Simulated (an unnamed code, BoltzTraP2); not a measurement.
# Band extrema and thermoelectric coefficients of ZnO

How do electrons and holes move in ZnO? Find the band edges, their curvature and the transport coefficients against doping.

Program: the unnamed code. Level of theory: DFT PBE, scalar-relativistic, plane waves, PAW. Results are calculated unless marked as measured.

The experiments to compare with:

For ZnO, wurtzite (bulk crystal), “Effect of Strain and Surface Proximity on the Acceptor Grouping in ZnO” (2023, pmc:10652265) quotes earlier work: band gap (experimental band gap quoted from earlier work) about 3.38 eV [literature gap quoted in the computational methods as the target for the +U parameters …].

Most raw output is cut from this account.

## 1. Starting point

It takes space group P6_3mc (No. 186, hexagonal). The conventional cell has a = 3.249 Å, b = 3.249 Å, c = 5.206 Å, α = 90.00°, β = 90.00°, γ = 120.00°. Nearest to Zn lie 4 O at 1.97 to 1.98 Å. Nearest to O lie 4 Zn at 1.97 to 1.98 Å. Farther neighbours and most contacts between anions are not listed.

## 2. A first look on a coarse mesh

A cheap first run: it tells metal from semiconductor and sets the mesh and the occupations of what follows.

File input.yaml:

```yaml
crystal:
  lattice:
    - [3.249308, 0.0, 0.0]
    - [-1.624654, 2.813983, 0.0]
    - [0.0, 0.0, 5.205709]
  atoms:
    - { symbol: Zn, position: [0.333333, 0.666667, 0.5] }
    - { symbol: Zn, position: [0.666667, 0.333333, 0.0] }
    - { symbol: O, position: [0.666667, 0.333333, 0.37901] }
    - { symbol: O, position: [0.333333, 0.666667, 0.87901] }
kpoints:
  mp_grid: { grid: [6, 6, 4] }
hamiltonian:
  xc: pbe
scf:
  occupations: { method: gaussian, width: 0.05 }
output:
  forces: true
  stress: true
  eigenvalues: true
```

Started as:

```bash
> dft run input.yaml --threads 2 --pin off --max-ram 5120MiB --backend cpu --events-out ev --progress --plain --runs-dir out
```

Run time: 0.99 s. Hardware: 2 threads of Arm Neoverse V2, shared host; peak memory 0.3 GiB.

A gap read on the k-mesh alone can miss the band edges.

Numbers from this step:

```yaml
free_energy: -7773.6644 eV
pressure: 4.912 GPa
energy_per_atom: -1943.4161 eV
volume_per_atom: 11.90 Å³
vbm_k: 0, 0, 0
cbm_k: 0, 0, 0
gap_on_the_ground_state_mesh: 0.8034 eV
direct_gap_on_the_ground_state_mesh: 0.8034 eV
```

Force by atom:

```
atom  x (eV/Å)  y (eV/Å)  z (eV/Å)    size
 Zn1    0.0000    0.0000   -0.0697  0.0697
 Zn2    0.0000    0.0000   -0.0697  0.0697
  O3    0.0000    0.0000    0.0697  0.0697
  O4    0.0000    0.0000    0.0697  0.0697
```

The cell starts compressed (4.9 GPa), and the mesh shows a gap of 0.80 eV.

## 3. The cell as tabulated

The cell keeps its given size, so that the results do not carry the functional's error in volume. The ions relax in it.

input.yaml, the sections that differ from step 2:

```yaml
kpoints:
  mp_grid: { grid: [9, 9, 6] }
scf:
  occupations: { method: gaussian, width: 0.02 }
output:
  forces: true
  stress: true
  eigenvalues: true
  populations: true
  write_density: true
  write_potential: true
  elf: true
  volumetric_format: npy
relax:
  adjacent_minimum: "off"
  f_tol: 0.001
  max_steps: 60
# crystal, hamiltonian: as in step 2
```

Run time: 10 s. Hardware: 2 threads; peak memory 0.38 GiB; 20 s of CPU time.

Relaxation path:

```
step  energy less that of the first step (eV)  largest force component (eV/Å)
   1                                   0.0000                          0.0698
   2                                  -0.0002                          0.0563
   3                                  -0.0007                          0.0023
   4                                  -0.0007                          0.0024
   5                                  -0.0007                          0.0001
```

Forces are held to the 12 operations that the run works with; a distortion that breaks them can't arise in this run.

Final coordinates:

```xyz
4
Lattice="3.2493 0.0000 0.0000 -1.6247 2.8140 0.0000 0.0000 0.0000 5.2057" Properties=species:S:1:pos:R:3 pbc="T T T"
Zn    0.0000    1.8760    2.5976
Zn    1.6247    0.9380   -0.0053
O     1.6247    0.9380    1.9783
O     0.0000    1.8760    4.5812
```

This step gave:

| Property | Result |
| --- | --- |
| free energy | -7773.6672 eV |
| pressure | 4.901 GPa |
| energy per atom | -1943.4168 eV |
| gap on the ground-state mesh | 0.8035 eV |
| direct gap on the ground-state mesh | 0.8035 eV |

Valence density in the ac plane at fractional y = 0.333, with atoms of Zn and O within 0.2 Å of it. It is the smooth field of the valence electrons, not physical close to the nuclei.

Ten steps, logarithmic in the rise over the least value, from '_' (0 e/Å³) to '@' (40 e/Å³):
```
................--++##@@%%##==::..
................::--++****++--::..
..................::--==----::....
__..........____......::::....____
____......__________......________
__________________________________
__________________________________
__________________________________
__________________________________
__________________________________
__________________________________
____......________..........______
__..........__......::::::::....__
................::::--====--::....
................::==++++++==--::..
..__________..::--==++****++==::..
..__________..::--==++****++==::..
____________....--==++**++++==::..
______________..::--==++====--::..
________________..::------::::..__
________________....::::::....____
__________________............____
________________......::::....____
________________..::--------::..__
______________..::--++****++--....
______________..--++##@@%%##==::..
____________....--**%%@@@@##++::..
```
Columns run along a (3.2 Å), rows up along c (5.2 Å). Atoms in or near the plane, at fractional coordinates: Zn at (0.67, 0.00), O at (0.67, 0.38).

ELF in the ac plane at fractional y = 0.333, with atoms of Zn and O within 0.2 Å of it. It is the smooth field of the valence electrons, not physical close to the nuclei.

Ten even steps from '_' (0.00) to '@' (0.83):
```
::--++++++--......____________....
::==******==::....__________......
--++**##**++::........____........
--++******++--......::::::::......
--++****++==--......::::::......::
::====++==--::....................
..::------::....________________..
..............____________________
__..........______________________
..............____............____
..................::--====--::....
....::::::....::--++**####**++--..
....::::......--**%%@@@@@@%%##++::
............::==%%@@@@@@@@@@@@##--
::..........--**@@@@@@%%%%@@@@%%++
::..........==##@@@@##==++%%@@@@**
--........::==%%@@@@**--==##@@@@##
--........::==%%@@@@%%**##%%@@@@##
--..____..::==##@@@@@@@@@@@@@@%%**
::..______..--++##@@@@@@@@@@%%##==
..__________..--==++**####**++==::
..__________......::::::::::::....
..__________......................
..________..........______........
..................__________......
....::::::........____________....
..::--==--::......____________....
```
Columns run along a (3.2 Å), rows up along c (5.2 Å). Atoms in or near the plane, at fractional coordinates: Zn at (0.67, 0.00), O at (0.67, 0.38).

Electrostatic potential energy in the ac plane at fractional y = 0.333, with atoms of Zn and O within 0.2 Å of it. With pseudopotentials it is smooth inside the atoms' cores, unlike the true potential.

Ten even steps from '_' (-36 eV) to '@' (11 eV):
```
@@@@@@@@@@@@%%**--..________::==##
@@@@@@@@@@@@%%##==::......::--++##
@@@@@@@@@@@@@@%%**==--::::--==##%%
@@@@@@@@@@@@@@@@%%**++====++##%%@@
@@@@@@@@@@@@@@@@@@%%%%####%%@@@@@@
@@@@@@@@@@@@@@@@@@@@@@@@@@@@@@@@@@
@@@@@@@@@@@@@@@@@@@@@@@@@@@@@@@@@@
@@@@@@@@@@@@@@@@@@@@@@@@@@@@@@@@@@
@@@@@@@@@@@@@@@@@@@@@@@@@@@@@@@@@@
@@@@@@@@@@@@@@@@@@@@@@@@@@@@@@@@@@
@@@@%%%%%%@@@@@@@@@@@@@@@@@@@@@@@@
@@%%%%##%%%%@@@@@@@@@@@@@@@@@@@@@@
%%%%######%%@@@@@@@@%%%%%%@@@@@@@@
@@%%######%%@@@@@@##==----++%%@@@@
@@%%%%##%%%%@@@@##--..____..==%%@@
@@@@%%%%%%@@@@@@++::________--##@@
@@@@@@@@@@@@@@@@++..________::##@@
@@@@@@@@@@@@@@@@**::______..--%%@@
@@@@@@@@@@@@@@@@%%++::....--**@@@@
@@@@@@@@@@@@@@@@@@%%**++++##@@@@@@
@@@@@@@@@@@@@@@@@@@@@@@@@@@@@@@@@@
@@@@@@@@@@@@@@@@@@%%%%####%%@@@@@@
@@@@@@@@@@@@@@@@%%**++++++**##%%@@
@@@@@@@@@@@@@@%%**==--::::--==##%%
@@@@@@@@@@@@%%##==::......::--++##
@@@@@@@@@@@@%%**--..________::==##
%%@@@@@@@@@@%%++--..________::--**
```
Columns run along a (3.2 Å; values clipped at the 3rd and 97th percentile), rows up along c (5.2 Å). Atoms in or near the plane, at fractional coordinates: Zn at (0.67, 0.00), O at (0.67, 0.38).

## 4. Bands over the whole zone

Transport needs the bands over the whole zone. They are solved at fixed density on 24×24×12 points, with empty bands.

File input.yaml:

```yaml
crystal:
  lattice:
    - [3.2493078425, 0.0, 0.0]
    - [-1.6246539213, 2.8139831364, 0.0]
    - [0.0, 0.0, 5.205709]
  atoms:
    - { symbol: Zn, position: [0.3333333333, 0.6666666667, 0.4989844653] }
    - { symbol: Zn, position: [0.6666666667, 0.3333333333, -0.0010155347] }
    - { symbol: O, position: [0.6666666667, 0.3333333333, 0.3800255347] }
    - { symbol: O, position: [0.3333333333, 0.6666666667, 0.8800255347] }
kpoints:
  mp_grid: { grid: [9, 9, 6] }
  band_path:
    path:
      - [[0.0, 0.0, 0.0], [0.5, 0.0, 0.0], [0.33333333, 0.33333333, 0.0], [0.0, 0.0, 0.0], [0.0, 0.0, 0.5], [0.5, 0.0, 0.5], [0.33333333, 0.33333333, 0.5], [0.0, 0.0, 0.5]]
      - [[0.5, 0.0, 0.5], [0.5, 0.0, 0.0]]
      - [[0.33333333, 0.33333333, 0.5], [0.33333333, 0.33333333, 0.0]]
    npoints: 8
hamiltonian:
  xc: pbe
scf:
  occupations: { method: gaussian, width: 0.01 }
  n_extra_bands: 10
output:
  eigenvalues: true
  boltztrap: { nscf_kmesh: [24, 24, 12] }
checkpoint:
  read: start.run
  write: ck
  compress: false
  write_wavefunctions: false
  write_every: 100000
```

The job ended after 19 s (2 threads; peak memory 0.47 GiB; 38 s of CPU time).

Numbers from this step:

- free energy: -7773.6673 eV
- gap on the ground-state mesh: 0.8036 eV
- direct gap on the ground-state mesh: 0.8036 eV

Electronic bands along the path, in eV, zero at the Fermi level of the run; v1 is the highest filled band, c1 the lowest empty one:

```
    point     v4     v3     v2     v1    c1    c2
        Γ  -1.20  -0.49  -0.40  -0.40  0.40  4.82
  halfway  -2.12  -1.90  -0.91  -0.80  2.87  6.63
        M  -3.22  -2.67  -1.67  -1.25  5.39  6.47
  halfway  -3.57  -2.78  -1.93  -1.61  6.06  7.07
        K  -3.93  -2.31  -2.31  -2.14  7.29  7.29
  halfway  -2.69  -2.12  -1.06  -1.02  3.44  7.03
        Γ  -1.20  -0.49  -0.40  -0.40  0.40  4.82
  halfway  -1.08  -1.08  -0.52  -0.52  1.54  4.31
        A  -0.79  -0.79  -0.79  -0.79  3.07  3.07
  halfway  -1.70  -1.70  -1.34  -1.34  4.39  4.39
        L  -1.92  -1.92  -1.75  -1.75  5.34  5.34
  halfway  -2.54  -2.54  -1.65  -1.65  6.11  6.11
        H  -3.10  -3.10  -1.62  -1.62  7.62  7.62
  halfway  -1.79  -1.79  -1.60  -1.60  4.78  4.78
        A  -0.79  -0.79  -0.79  -0.79  3.07  3.07
jump to L  -1.92  -1.92  -1.75  -1.75  5.34  5.34
  halfway  -2.63  -2.44  -1.52  -1.44  5.11  6.12
        M  -3.22  -2.67  -1.67  -1.25  5.39  6.47
jump to H  -3.10  -3.10  -1.62  -1.62  7.62  7.62
  halfway  -3.81  -2.43  -1.96  -1.96  7.39  7.39
        K  -3.93  -2.31  -2.31  -2.14  7.29  7.29
```

On this path the gap is direct, 0.80 eV, with the valence top at Γ and the conduction bottom at Γ.

## 5. Curvature at the band edges

The curvature is taken from levels at small steps around each extremum, in 13 directions and at two step lengths.

input.yaml, the sections that differ from step 4:

```yaml
kpoints:
  mp_grid: { grid: [9, 9, 6] }
output:
  eigenvalues: true
  eigenstates:
    kpoints:
      - [0.0, 0.0, 0.0]
      - [0.004137147, -0.002068574, 0.0]
      - [0.0, 0.003582875, 0.0]
      - [0.0, 0.0, 0.006628115]
      - [0.002925405, 0.001070772, 0.0]
      - [0.002925405, -0.003996177, 0.0]
      - [0.002925405, -0.001462702, 0.004686785]
      - [0.002925405, -0.001462702, -0.004686785]
      [... 98 more points cut here ...]
# crystal, hamiltonian, scf, checkpoint: as in step 4
```

It took 6.2 s on 2 threads; peak memory 0.35 GiB; 12 s of CPU time.

This step gave:

- gap: 0.8036 eV
- least direct gap at the extrema: 0.8036 eV

Principal masses from central differences at 0.008 and 0.03 1/Å; none where several bands meet, where no mass tensor could be fitted or where the gap at the point is too small for a parabola. Band extrema:

```
      band  point  k1  k2  k3  valleys in the zone  degeneracy  E - E_VBM (eV)  direct gap there (eV)  m1 (m_e)  m2 (m_e)  m3 (m_e)  DOS mass of one valley (m_e)  conductivity mass (m_e)  non-parabolicity (1/eV)
conduction      Γ   0   0   0                    1           1          0.8036                 0.8036     0.145     0.145     0.148                         0.146                    0.146                        -
   valence      Γ   0   0   0                    1           2               0                 0.8036         -         -         -                             -                        -                        -
```

Cartesian directions of the cell. Directional masses, by row:

```
      band  point  branch from the edge  offset from the edge (eV)  m along 100 (m_e)  m along 010 (m_e)  m along 001 (m_e)  m along 110 (m_e)  m along 101 (m_e)  m along 011 (m_e)  m along 111 (m_e)
conduction      Γ                     1                          0              0.145              0.145              0.148              0.145              0.146              0.146              0.146
   valence      Γ                     1                          0               2.21               2.19               2.92               2.18               2.49               2.49               2.25
   valence      Γ                     2                          0              0.161              0.161               2.92              0.161              0.307              0.307              0.236
   valence      Γ                     3                     0.0877               2.24               2.24              0.163               2.24              0.304              0.304              0.429
```

The band alignment (eV, zero at the valence-band maximum):

```
              energy (eV)
conduction Γ         0.80
   valence Γ         0.00
   valence Γ         0.00
   valence Γ        -0.09
```

The refined gap is 0.804 eV, within a few meV of the value on the ground-state mesh.

[end of part 1 of 3]

[Launcher and loader lines and one remark on files are left out of these logs.]

[Logs are printed without paths, hosts, clocks, repeated set-up lines and the standing remarks that a program may print on its own settings, such as how far it seeks lower states.]

[Hosts, paths, dates, database ids (printed as entryN), source tags and the programs' standing remarks are cut or masked in the printed files.]
